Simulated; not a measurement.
# CaO (Lime, Fm-3m) under uniaxial strain along [110], part 3 of 3

Wanted: the shifts of the zone-centre modes of CaO (Lime, Fm-3m) with strain.

DFT LDA, scalar-relativistic, plane waves, PAW; PAW set soft_1.

So far, highest optical mode at the zone centre (no LO-TO term) (cm⁻¹): step 4 (zone-centre response at rest) 291; step 6 (strain 4 %) 316.

**7. Relaxation of a member: uniaxial strain of -4 % along [110] (continued)**

Step by step:

```csv
step,energy less that of the first step (eV),largest force component (eV/Å),pressure (GPa),volume (Å³)
1,0.0000,0.0000,3.66,25.39
2,0.0000,0.0000,2.82,25.53
3,-0.0001,0.0000,2.95,25.51
4,-0.0001,0.0000,2.96,25.51
5*,-0.0004,0.0000,2.98,25.51
6,-0.0004,0.0000,2.96,25.51
7*,-0.0004,0.0000,2.96,25.51
```

Relaxation steps marked * repeat the geometry before them on a plane-wave basis chosen anew for their cell, so energy and pressure can jump there.

Forces are held to the 8 operations that the run works with; a distortion that breaks them can't arise in this run.

```csv
"conventional cell, symmetrised",before,after,change
a (Å),3.195,3.195,+0.0 %
b (Å),3.361,3.373,+0.4 %
c (Å),4.729,4.735,+0.1 %
volume (Å³/atom),12.70,12.76,+0.5 %
```

The relaxed structure:

```xyz
2
Lattice="-0.0626 2.3221 2.3673 2.3221 -0.0626 2.3673 2.2595 2.2595 0.0000" Properties=species:S:1:pos:R:3 pbc="T T T"
O     2.2595    2.2595    2.3673
Ca    0.0000    0.0000    0.0000
```

This step gave:

```
pressure          : 2.958 GPa
gap on the k-mesh : 3.275 eV
volume per atom   : 12.76 Å³
```

The forces vanish by symmetry.

**8. Modes of this member: uniaxial strain of -4 % along [110]**

The zone-centre modes follow for uniaxial strain of -4 % along [110].

input.yaml reads:

```yaml
crystal:
  lattice:
    - [-0.0626143342, 2.3221476643, 2.3673145774]
    - [2.3221476643, -0.0626143342, 2.3673145774]
    - [2.2595333301, 2.2595333301, 0.0]
  atoms:
    - { symbol: O, position: [0.5, 0.5, 0.5] }
    - { symbol: Ca, position: [0.0, 0.0, 0.0] }
kpoints:
  mp_grid: { grid: [8, 8, 8] }
hamiltonian:
  xc: lda
  pseudopotentials: { kind: paw, paw: { folder: soft_1 }, xc_functional: pbe }
scf:
  occupations: { method: fixed }
output:
  eigenvalues: true
phonons:
  method: dfpt
```

Run with:

```
$ dft run input.yaml --threads 4 --pin off --max-ram 10240MiB --backend cpu --events-out ev --progress --plain --runs-dir out
```

Numbers of over 12 decimals in the logs are rounded to 6 here.

What it wrote:

```text
[...]
Crystal: 2 atoms, lattice volume = 25.512 Å³
Basis set: ecut = 420 eV, 519 PW (Γ), exchange–correlation on 48×48×48 points (8 copies of the dense FFT grid, shifted against one another)
Bands: 12, of which v1, the nominal top of the filled ones, is band 8 counted from 1 (7 counted from 0)
Symmetry: 8 space group operations
k-points: 150 of 512 (irreducible under 4 space group operations)
[...]
k-point 1: bands = [... 4 lower, -6.7590, 7.7502, 7.9419, 8.0489, 14.1192, 14.6407, 14.7286, 15.0272]
  k-point 2: bands = [... 4 lower, -6.1499, 6.6406, 7.3612, 7.5093, 14.6641, 15.4674, 15.5959, 16.0246]
  k-point 149: bands = [... 4 lower, -6.8622, 6.9309, 7.8496, 8.0987, 11.7410, 16.9260, 17.6473, 18.3535]
[...]
ASR residual: 8.232e-5 → 0.000e0 eV/Å²; symmetrization residual: 3.740e-7 eV/Å²
  ASR residual per site (eV/Å²): 8.23e-5 2.03e-5
  Γ frequencies (cm⁻¹): 0.00 0.00 0.00 267.35 317.01 328.39
[...]
[key lines of the parts left out:]
SCF converged after 9 iterations
Free energy (F): -2331.619375 eV
Fermi energy:    8.403892 eV
```

The job ended after 17 s (4 threads of Intel Xeon at 2.50GHz (Skylake/Cascade Lake), shared host; peak memory 0.43 GiB).

Numbers from this step:

* sum-rule residual before enforcement: 8.23e-5 eV/Å²
* highest optical mode at the zone centre (no LO-TO term): 328.4 cm⁻¹
* lowest optical zone-centre mode: 267.4 cm⁻¹

Without the LO-TO term. Patterns of degenerate modes are one choice out of their space. The modes at Γ (shares of kinetic energy by element, %):

```csv
mode,frequency (cm⁻¹),symmetry,O %,Ca %
1,0.0,acoustic,29,71
2,0.0,acoustic,29,71
3,0.0,acoustic,29,71
4,267.4,B1u,71,29
5,317.0,B3u,71,29
6,328.4,B2u,71,29
```

Without the LO-TO term the lowest optical mode is real, 267 cm⁻¹, and the highest lies at 328.4 cm⁻¹.

For the highest optical mode at the zone centre (no LO-TO term), step 4 gave 291 cm⁻¹; this run, with strain -4 %, gives 328 cm⁻¹ (+13 %).

**9. The series together**

The members are set side by side, also those not shown above.

Stress is positive in compression; energies are extrapolated to zero smearing, and E0 is that at rest; the edges not held and the atoms are relaxed in each cell. State of the crystal along the series:

```csv
strain (%),stress along the axis (GPa),free strain along [-110] (%),free strain along [001] (%),E - E0 (meV/atom),gap on mesh (eV)
-4,8.873,1.321,0.5793,14.35,3.275
-3,6.546,0.9627,0.4554,7.971,3.323
-2,4.291,0.6242,0.3146,3.517,3.369
-1,2.108,0.3013,0.1639,0.902,3.41
0,-0.002753,0,0,0,3.449
1,-2.037,-0.2846,-0.177,0.8759,3.423
2,-3.996,-0.5494,-0.3633,3.307,3.396
3,-5.878,-0.7947,-0.5587,7.291,3.368
4,-7.683,-1.021,-0.7612,12.73,3.337
```

Without the LO-TO term; optical modes are counted from below at rest and tracked from member to member by their patterns, and modes that stay within 0.3 cm⁻¹ of each other stand once; labels, where given, are those at rest; the edges not held and the atoms are relaxed in each cell. Optical modes along the series:

```csv
strain (%),"optical mode 1 T1u, moving along [-110] (cm⁻¹)","optical mode 2 T1u, moving along [110] (cm⁻¹)","optical mode 3 T1u, moving along [001] (cm⁻¹)"
-4,328.4,317,267.4
-3,319.4,311.5,272.9
-2,310.1,305.3,278.8
-1,300.5,298.3,284.6
0,290.7,290.7,290.7
1,280.6,282.3,296.8
2,270.2,273.2,303
3,259.6,263.5,309.3
4,248.8,253,315.5
```

Value and slope at zero strain of a cubic (a lower polynomial where under five rows exist) through the rows within 2 % of rest. Slopes at rest:

```csv
mode,frequency (cm⁻¹),shift per percent of strain (cm⁻¹),shift per GPa of compressive stress (cm⁻¹)
"optical mode 1 T1u, moving along [-110]",290.7,-9.97,4.81
"optical mode 2 T1u, moving along [110]",290.7,-8.02,3.87
"optical mode 3 T1u, moving along [001]",290.7,6.1,-2.94
```

**10. What came out**

| Property | Result |
| --- | --- |
| members | 9 |
| highest optical mode at the zone centre (no LO-TO term), at rest | 290.7 cm⁻¹ |
| Young’s modulus along [110] | 207 GPa |
| optical mode 1 T1u, moving along [-110], shift per percent | -9.97 cm⁻¹ |
| optical mode 2 T1u, moving along [110], shift per percent | -8.02 cm⁻¹ |
| optical mode 3 T1u, moving along [001], shift per percent | 6.10 cm⁻¹ |

In words: The stress changes by 2.07 GPa for each percent, a Young’s modulus of 207 GPa along [110]. For each percent the free edges respond with -0.29 % along [-110] and -0.17 % along [001]. The strain lowers the symmetry: the level at 290.7 cm⁻¹ splits, into 328.4, 317.0 and 267.4 cm⁻¹ at -4 %. The fastest shift in the table of slopes is -10.0 cm⁻¹ for each percent (optical mode 1 T1u, moving along [-110]), or 4.8 cm⁻¹ for each GPa of compressive stress. For small strain, the measured shift of a line that Raman or infrared light can see, divided by its slope, estimates the stress, if the state of stress is of this kind. For infrared-active modes these slopes hold for the transverse lines; longitudinal ones carry the field and shift otherwise. These are harmonic frequencies at zero temperature: anharmonic shifts, linewidths and thermal expansion are left out. The PAW files were made for PBE; the program adapts parts of them to the functional of the run, but their partial waves stay those of PBE, an approximation that was not tested in this session. Only the zone centre was solved, so an instability at another wavevector cannot show here.

[Logs are printed without paths, hosts, clocks, repeated set-up lines and the standing remarks that a program may print on its own settings, such as how far it seeks lower states.]

[Hosts, paths, dates, database ids (printed as entryN), source tags and the programs' standing remarks are cut or masked in the printed files.]
